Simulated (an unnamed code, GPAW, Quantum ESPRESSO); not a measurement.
# Monolayer H-TaSe2: surface electronic structure, part 4 of 9

Wanted: the bands by layer, the work function or ionisation potential, and valence spectra of monolayer H-TaSe2. The plain 1×1 cell leaves out the charge-density wave that the real sheet forms. Spin–orbit coupling is left out of the bands unless a step names it.

From the literature, measured:
- Band energy, upper non-dispersive band, below Fermi level: 0.3 eV (ARPES; MBE-grown monolayer on bilayer graphene; 10 K; Weak non-dispersive state, seen in the graphene K-point spectrum and overlapping graphene pi bands; charge density wave phase). “Controlling structure and interfacial interaction of monolayer TaSe2 on bilayer graphene”, 2024, pmc:11018566.
- Band energy, first non-dispersive CDW state, below Fermi level: 0.3 eV (ARPES; MBE monolayer on bilayer graphene; Weak non-dispersive feature seen near graphene K point, overlapping graphene pi bands; charge-density-wave phase on a substrate.). “Controlling structure and interfacial interaction of monolayer TaSe2 on bilayer graphene”, 2024, arxiv:2407.19207.

unnamed code, Quantum ESPRESSO 7.5 and GPAW 26.7.0; DFT, PBEsol, plane-wave PAW, default files, scalar-relativistic (the session's first sound run).

So far, work function, upper face (eV): step 3 (relaxing the atoms) 5.42; step 4 (layer-resolved bands, DOS and potential) 5.48.

### 5. The same cell in Quantum ESPRESSO

This step: DFT, PBEsol, plane waves, ultrasoft GBRV pseudopotentials, scalar-relativistic (Quantum ESPRESSO 7.5).

The main run's cell is run in Quantum ESPRESSO, with other potentials, to see which digits hang on the program.

The input, scf.in:

```
&control
  calculation = 'scf'
  prefix = 'pes'
  outdir = './tmp'
  pseudo_dir = './pp'
  tprnfor = .true.
/
&system
  ibrav = 0
  nat = 3
  ntyp = 2
  ecutwfc = 40.0
  ecutrho = 200.0
  occupations = 'smearing'
  nbnd = 21
  smearing = 'fd'
  degauss = 0.00147
  nspin = 2
  starting_magnetization(2) = -0.046
/
&electrons
  conv_thr = 1.8e-08
  mixing_beta = 0.3
  electron_maxstep = 120
  mixing_mode = 'local-TF'
/
ATOMIC_SPECIES
Se 78.9710 se_pbesol_v1.uspp.F.UPF
Ta 180.9479 ta_pbesol_v1.uspp.F.UPF
CELL_PARAMETERS angstrom
 3.430000000 0.000000000 0.000000000
 -1.715000000 2.970467135 0.000000000
 0.000000000 0.000000000 18.355440000
ATOMIC_POSITIONS crystal
Se 0.333333333 0.666666667 0.590384071
Ta 0.000000000 -0.000000000 0.500000000
Se 0.333333333 0.666666667 0.409615929
K_POINTS automatic
12 12 1 0 0 0
```

On the command line:

```sh
> OMP_NUM_THREADS=1 mpirun -n 4 pw.x -nk 4 -in scf.in > scf.out
```

What it wrote:

```text
Program PWSCF v.7.5 starts

     This program is part of the open-source Quantum ESPRESSO suite
     for quantum simulation of materials; please cite
         "P. Giannozzi et al., J. Phys.:Condens. Matter 21 395502 (2009);
         "P. Giannozzi et al., J. Phys.:Condens. Matter 29 465901 (2017);
         "P. Giannozzi et al., J. Chem. Phys. 152 154105 (2020);
          URL
     in publications or presentations arising from this work. More details at

     Parallel version (MPI & OpenMP), running on       4 processor cores
     Number of MPI processes:                 4
     Threads/MPI process:                     1

     MPI processes distributed on     1 nodes
     194485 MiB available memory on the printing compute node when the environment starts

     Current dimensions of program PWSCF are:
     Max number of different atomic species (ntypx) = 10
     Max number of k-points (npk) =  40000
     Max angular momentum in pseudopotentials (lmaxx) =  4
     Message from routine setup:
     using ibrav=0 with symmetry is DISCOURAGED, use correct ibrav instead

     K-points division:     npool     =       4
     Subspace diagonalization in iterative solution of the eigenvalue problem:
     a serial algorithm will be used

     G-vector sticks info
     --------------------
     sticks:   dense  smooth     PW     G-vecs:    dense   smooth      PW
     Sum         583     463    139                60403    43033    7187

     Using Slab Decomposition

     bravais-lattice index     =            0
     lattice parameter (alat)  =       6.4818  a.u.
     unit-cell volume          =    1262.0608 (a.u.)^3
     number of atoms/cell      =            3
     number of atomic types    =            2
     number of electrons       =        25.00
     number of Kohn-Sham states=           21
     kinetic-energy cutoff     =      40.0000  Ry
     charge density cutoff     =     200.0000  Ry
     scf convergence threshold =      1.8E-08
     mixing beta               =       0.3000
     number of iterations used =            8  local-TF  mixing
     Exchange-correlation= SLA  PW   PSX  PSC
                           (   1   4  10   8   0   0   0)

     celldm(1)=   6.481761  celldm(2)=   0.000000  celldm(3)=   0.000000
     celldm(4)=   0.000000  celldm(5)=   0.000000  celldm(6)=   0.000000

     crystal axes: (cart. coord. in units of alat)
               a(1) = (   1.000000   0.000000   0.000000 )
               a(2) = (  -0.500000   0.866025   0.000000 )
               a(3) = (   0.000000   0.000000   5.351440 )

     reciprocal axes: (cart. coord. in units 2 pi/alat)
               b(1) = (  1.000000  0.577350 -0.000000 )
               b(2) = (  0.000000  1.154701  0.000000 )
               b(3) = (  0.000000 -0.000000  0.186866 )

     PseudoPot. # 1 for Se read from file:
     ./pp/se_pbesol_v1.uspp.F.UPF
     Pseudo is Ultrasoft + core correction, Zval =  6.0
     Generated by new atomic code, or converted to UPF format
     Using radial grid of  877 points,  6 beta functions with:
                l(1) =   0
                l(2) =   0
                l(3) =   1
                l(4) =   1
                l(5) =   2
                l(6) =   2
     Q(r) pseudized with  8 coefficients,  rinner =    1.300   1.300   1.300
                                                       1.300   1.300

     PseudoPot. # 2 for Ta read from file:
     ./pp/ta_pbesol_v1.uspp.F.UPF
     Pseudo is Ultrasoft + core correction, Zval = 13.0
     Generated by new atomic code, or converted to UPF format
     Using radial grid of  921 points,  7 beta functions with:
                l(1) =   0
                l(2) =   0
                l(3) =   1
                l(4) =   1
                l(5) =   2
                l(6) =   2
                l(7) =   3
     Q(r) pseudized with  6 coefficients,  rinner =    1.300   1.300   1.300
                                                       1.300   1.300   1.300
                                                       1.300

     atomic species   valence    mass     pseudopotential
     Se                6.00    78.97100     Se( 1.00)
     Ta               13.00   180.94790     Ta( 1.00)

     Starting magnetic structure
     atomic species   magnetization
     Se              0.000
     Ta             -0.046

     12 Sym. Ops. (no inversion) found

   Cartesian axes

     site n.     atom                  positions (alat units)
         1        Se     tau(   1) = (  -0.0000000   0.5773503   3.1594051  )
         2        Ta     tau(   2) = (   0.0000000   0.0000000   2.6757201  )
         3        Se     tau(   3) = (  -0.0000000   0.5773503   2.1920352  )

     number of k points=    19  Fermi-Dirac smearing, width (Ry)=  0.0015
                       cart. coord. in units 2pi/alat
        k(    1) = (   0.0000000   0.0000000   0.0000000), wk =   0.0069444
        k(    2) = (   0.0000000   0.0962250   0.0000000), wk =   0.0416667
        k(    3) = (   0.0000000   0.1924501   0.0000000), wk =   0.0416667
        k(    4) = (   0.0000000   0.2886751   0.0000000), wk =   0.0416667
        k(    5) = (   0.0000000   0.3849002   0.0000000), wk =   0.0416667
        k(    6) = (   0.0000000   0.4811252   0.0000000), wk =   0.0416667
        k(    7) = (   0.0000000  -0.5773503   0.0000000), wk =   0.0208333
        k(    8) = (   0.0833333   0.1443376   0.0000000), wk =   0.0416667
        k(    9) = (   0.0833333   0.2405626   0.0000000), wk =   0.0833333
        k(   10) = (   0.0833333   0.3367877   0.0000000), wk =   0.0833333
        k(   11) = (   0.0833333   0.4330127   0.0000000), wk =   0.0833333
        k(   12) = (   0.0833333   0.5292377   0.0000000), wk =   0.0833333
        k(   13) = (   0.1666667   0.2886751   0.0000000), wk =   0.0416667
        k(   14) = (   0.1666667   0.3849002   0.0000000), wk =   0.0833333
        k(   15) = (   0.1666667   0.4811252   0.0000000), wk =   0.0833333
        k(   16) = (   0.1666667   0.5773503   0.0000000), wk =   0.0416667
        k(   17) = (   0.2500000   0.4330127   0.0000000), wk =   0.0416667
        k(   18) = (   0.2500000   0.5292377   0.0000000), wk =   0.0833333
        k(   19) = (   0.3333333   0.5773503   0.0000000), wk =   0.0138889

     Dense  grid:    60403 G-vectors     FFT dimensions: (  30,  30, 160)

     Smooth grid:    43033 G-vectors     FFT dimensions: (  27,  27, 144)

     Generating pointlists ...
     new r_m :   0.3107 (alat units)  2.0138 (a.u.) for type    1
[...]
negative rho (up, down):  4.814E-02 4.814E-02

     total energy              =    -228.53749158 Ry
     estimated scf accuracy    <       0.00000063 Ry

     total magnetization       =     0.00 Bohr mag/cell
     absolute magnetization    =     0.00 Bohr mag/cell

     iteration # 12     ecut=    40.00 Ry     beta= 0.30
     Davidson diagonalization with overlap
     ethr =  2.51E-09,  avg # of iterations =  2.2

     negative rho (up, down):  4.814E-02 4.814E-02

     total energy              =    -228.53749168 Ry
     estimated scf accuracy    <       0.00000002 Ry

     total magnetization       =     0.00 Bohr mag/cell
     absolute magnetization    =     0.00 Bohr mag/cell

     iteration # 13     ecut=    40.00 Ry     beta= 0.30
     Davidson diagonalization with overlap
     ethr =  7.56E-11,  avg # of iterations =  4.5

     negative rho (up, down):  4.814E-02 4.814E-02

     Magnetic moment per site  (integrated on atomic sphere of radius R)
     atom   1 (R=0.311)  charge=  4.0203  magn= -0.0000
     atom   2 (R=0.311)  charge=  9.8953  magn=  0.0002
     atom   3 (R=0.311)  charge=  4.0203  magn= -0.0000

     End of self-consistent calculation

 ------ SPIN UP ------------

          k = 0.0000 0.0000 0.0000 (  5445 PWs)   bands (ev):

   -68.2920 -34.7738 -34.6915 -34.6915 -14.4121 -13.1403  -5.8013  -2.2311
    -2.2311  -1.8375  -1.1176  -1.1176   0.4325   3.0360   3.0360   3.1833
     3.1833   3.9322   4.7400   4.9032   5.8363

          k = 0.0000 0.0962 0.0000 (  5431 PWs)   bands (ev):

   -68.2914 -34.7709 -34.7065 -34.6949 -14.3214 -13.1018  -5.6818  -2.5651
    -2.1490  -2.0814  -1.2862  -1.0964   0.3679   2.8520   2.8713   3.0855
     3.2360   4.4023   4.9562   5.0361   6.0160

          k = 0.0000 0.1925 0.0000 (  5431 PWs)   bands (ev):

   -68.2897 -34.7627 -34.7478 -34.7043 -14.0633 -12.9926  -5.3493  -3.3349
    -2.6224  -1.9258  -1.6792  -1.2267   0.0975   2.5019   2.8041   2.8766
     3.6971   4.9626   5.3966   5.6499   6.6015

          k = 0.0000 0.2887 0.0000 (  5403 PWs)   bands (ev):

   -68.2875 -34.8033 -34.7512 -34.7172 -13.6814 -12.8323  -4.9372  -4.1532
    -3.3084  -2.1149  -1.6305  -1.4726  -0.3682   2.4951   2.7218   3.0857
     4.1817   5.4949   5.9449   6.2293   7.1677

          k = 0.0000 0.3849 0.0000 (  5393 PWs)   bands (ev):

   -68.2852 -34.8583 -34.7397 -34.7302 -13.2541 -12.6566  -5.1973  -4.2276
    -3.9893  -2.4791  -1.6605  -1.3617  -0.7170   2.7340   2.7431   3.5022
     4.5408   5.8058   6.4314   6.5865   7.1239

          k = 0.0000 0.4811 0.0000 (  5386 PWs)   bands (ev):

   -68.2835 -34.8980 -34.7396 -34.7315 -12.9007 -12.5159  -5.7441  -4.4851
    -3.9840  -2.7146  -1.7548  -1.1938  -0.7296   2.8809   3.0767   3.8023
     4.7396   4.9932   6.7772   6.9906   7.8356

          k = 0.0000-0.5774 0.0000 (  5366 PWs)   bands (ev):

   -68.2829 -34.9125 -34.7429 -34.7284 -12.7598 -12.4615  -5.9584  -4.6660
    -3.9155  -2.7956  -1.7812  -1.1405  -0.6404   2.9731   3.3033   3.8946
     4.4388   4.8008   7.0238   7.0837   8.3127

          k = 0.0833 0.1443 0.0000 (  5435 PWs)   bands (ev):

   -68.2903 -34.7653 -34.7339 -34.7022 -14.1469 -13.0279  -5.4539  -3.0985
    -2.4214  -2.0133  -1.7067  -1.0543   0.2023   2.5650   2.7343   2.9143
     3.6001   4.8394   5.2818   5.4676   6.4013

          k = 0.0833 0.2406 0.0000 (  5421 PWs)   bands (ev):

[...]
4.1062   5.3366   5.7409   6.1482   7.1403

          k = 0.0833 0.3368 0.0000 (  5408 PWs)   bands (ev):

[...]
4.5015   5.9179   6.3598   6.6019   7.1168

          k = 0.0833 0.4330 0.0000 (  5372 PWs)   bands (ev):

[...]
4.6370   5.7077   6.6777   7.0146   7.5208

          k = 0.0833 0.5292 0.0000 (  5366 PWs)   bands (ev):

[...]
4.5239   4.8205   7.1731   7.5101   8.2876

          k = 0.1667 0.2887 0.0000 (  5413 PWs)   bands (ev):

[...]
4.5469   5.8971   6.2845   6.7767   7.3373

          k = 0.1667 0.3849 0.0000 (  5383 PWs)   bands (ev):

[...]
4.7561   6.4519   6.7725   6.9619   7.4485

          k = 0.1667 0.4811 0.0000 (  5364 PWs)   bands (ev):

[...]
4.6876   5.6577   7.3452   7.7016   8.1309

          k = 0.1667 0.5774 0.0000 (  5366 PWs)   bands (ev):

[...]
4.5615   5.1395   7.8246   8.2503   8.2834

          k = 0.2500 0.4330 0.0000 (  5379 PWs)   bands (ev):

[...]
------ SPIN DOWN ----------

[...]
k = 0.0000-0.5774 0.0000 (  5366 PWs)   bands (ev):

[...]
k = 0.0833 0.5292 0.0000 (  5366 PWs)   bands (ev):

[...]
4.5240   4.8207   7.1733   7.5102   8.2877

          k = 0.1667 0.2887 0.0000 (  5413 PWs)   bands (ev):

[...]
4.5471   5.8971   6.2845   6.7767   7.3376

          k = 0.1667 0.3849 0.0000 (  5383 PWs)   bands (ev):

[...]
4.7563   6.4520   6.7727   6.9620   7.4485

          k = 0.1667 0.4811 0.0000 (  5364 PWs)   bands (ev):

[...]
4.6878   5.6579   7.3453   7.7016   8.1310

          k = 0.1667 0.5774 0.0000 (  5366 PWs)   bands (ev):

   -68.2821 -34.8943 -34.7769 -34.7253 -12.6550 -12.4057  -5.5934  -4.7806
    -3.8308  -2.9974  -2.6446  -1.8086  -0.0568   2.6175   3.5464   3.9238
     4.5616   5.1397   7.8248   8.2505   8.2834

          k = 0.2500 0.4330 0.0000 (  5379 PWs)   bands (ev):

   -68.2827 -34.8717 -34.7843 -34.7281 -12.7841 -12.4535  -5.1924  -4.5729
    -3.8799  -3.1006  -3.0180  -1.6522  -0.1259   2.5589   3.2627   3.5079
     4.8968   6.2462   7.2594   7.6736   7.7805

          k = 0.2500 0.5292 0.0000 (  5380 PWs)   bands (ev):

   -68.2818 -34.8747 -34.8062 -34.7239 -12.5943 -12.3723  -5.2054  -4.8659
    -3.8255  -3.4086  -3.0498  -1.8668   0.1690   2.2569   3.5994   3.7329
     4.9931   5.7799   7.0567   8.3211   8.5299

          k = 0.3333 0.5774 0.0000 (  5376 PWs)   bands (ev):

   -68.2815 -34.8590 -34.8310 -34.7224 -12.5259 -12.3403  -4.9713  -4.9233
    -4.1174  -3.5954  -3.0238  -1.9644   0.4178   1.9105   3.5200   4.0263
     5.1837   6.0314   6.4206   8.5541   9.3071

     the Fermi energy is    -0.3035 ev

!    total energy              =    -228.53749175 Ry
     estimated scf accuracy    <          8.0E-09 Ry
     smearing contrib. (-TS)   =      -0.00020295 Ry
     internal energy E=F+TS    =    -228.53728880 Ry

     The total energy is F=E-TS. E is the sum of the following terms:
     one-electron contribution =    -748.31106617 Ry
     hartree contribution      =     374.83141593 Ry
     xc contribution           =    -100.88694981 Ry
     ewald contribution        =     245.82931125 Ry

     total magnetization       =     0.00 Bohr mag/cell
     absolute magnetization    =     0.00 Bohr mag/cell

     convergence has been achieved in  13 iterations

     negative rho (up, down):  4.814E-02 4.814E-02

     Forces acting on atoms (cartesian axes, Ry/au):

     atom    1 type  1   force =    -0.00000000   -0.00000000    0.00381977
     atom    2 type  2   force =    -0.00000000   -0.00000000    0.00000000
     atom    3 type  1   force =     0.00000000   -0.00000000   -0.00381977

     Total force =     0.005402     Total SCF correction =     0.000117

     XML data file, charge density, pseudopotentials, collected wavefunctions

     Called by init_run:

     Called by electrons:

     Called by c_bands:

     Called by *egterg:

     Called by h_psi:

     General routines

     Parallel routines

=------------------------------------------------------------------------------=
   JOB DONE.
=------------------------------------------------------------------------------=
```

This step gave:

- free energy: -3109.4110 eV
- Fermi energy: -0.3035 eV

### 6. Quantum ESPRESSO: planar potential

pp.x writes the bare plus Hartree potential and average.x takes its planar mean, whose flat part in the vacuum is the vacuum level.

The input, pp.in:

```
&inputpp
  prefix = 'pes'
  outdir = './tmp'
  filplot = 'v.dat'
  plot_num = 11
/
```

The input, average.in:

```
1
v.dat
1.0
400
3
3.779
```

On the command line:

```sh
> OMP_NUM_THREADS=1 pp.x -in pp.in > pp.out
> OMP_NUM_THREADS=1 average.x < average.in > average.out
```

What it wrote:

```text
[banner, memory and clock lines left out]
Program POST-PROC v.7.5 starts

          URL

     ./tmp/pes.save/

     IMPORTANT: XC functional enforced from input :
     Exchange-correlation= PBESOL
                           (   1   4  10   8   0   0   0)
     Any further DFT definition will be discarded
     Please, verify this is what you really want

     G-vector sticks info

     negative rho (up, down):  4.814E-02 4.814E-02

     Calling punch_plot, plot_num =  11
     Writing data to file  v.dat
     Message from routine chdens:
     namelist plot not found or invalid, exiting

Note: The following floating-point exceptions are signalling: IEEE_DENORMAL
```

From the Fermi level. Table of planar mean, electrostatic potential by z:

```csv
z (Å),"planar mean, electrostatic potential (eV)"
0.0,5.48
0.5,5.48
1.0,5.48
1.5,5.48
2.0,5.48
2.5,5.48
3.0,5.48
3.5,5.48
4.0,5.48
4.5,5.47
5.0,5.45
5.5,5.37
6.0,4.98
6.5,3.15
7.0,-4.80
7.5,-14.4
8.0,-8.17
8.5,-5.05
9.0,-5.91
9.5,-5.83
10.0,-4.80
10.5,-11.0
11.0,-13.1
11.5,-1.34
12.0,3.98
12.5,5.16
13.0,5.41
13.5,5.46
14.0,5.47
14.5,5.48
15.0,5.48
15.5,5.48
16.0,5.48
16.5,5.48
17.0,5.48
17.5,5.48
18.0,5.48
```

(Continued in part 5 of 9.)

[Logs are printed without paths, hosts, clocks, repeated set-up lines and the standing remarks that a program may print on its own settings, such as how far it seeks lower states.]

[Hosts, paths, dates, database ids (printed as entryN), source tags and the programs' standing remarks are cut or masked in the printed files.]

[Maps of the electrostatic potential energy from the unnamed code leave out the sawtooth potential of an applied field or a dipole correction, so their vacuum need not be flat; work functions include it.]
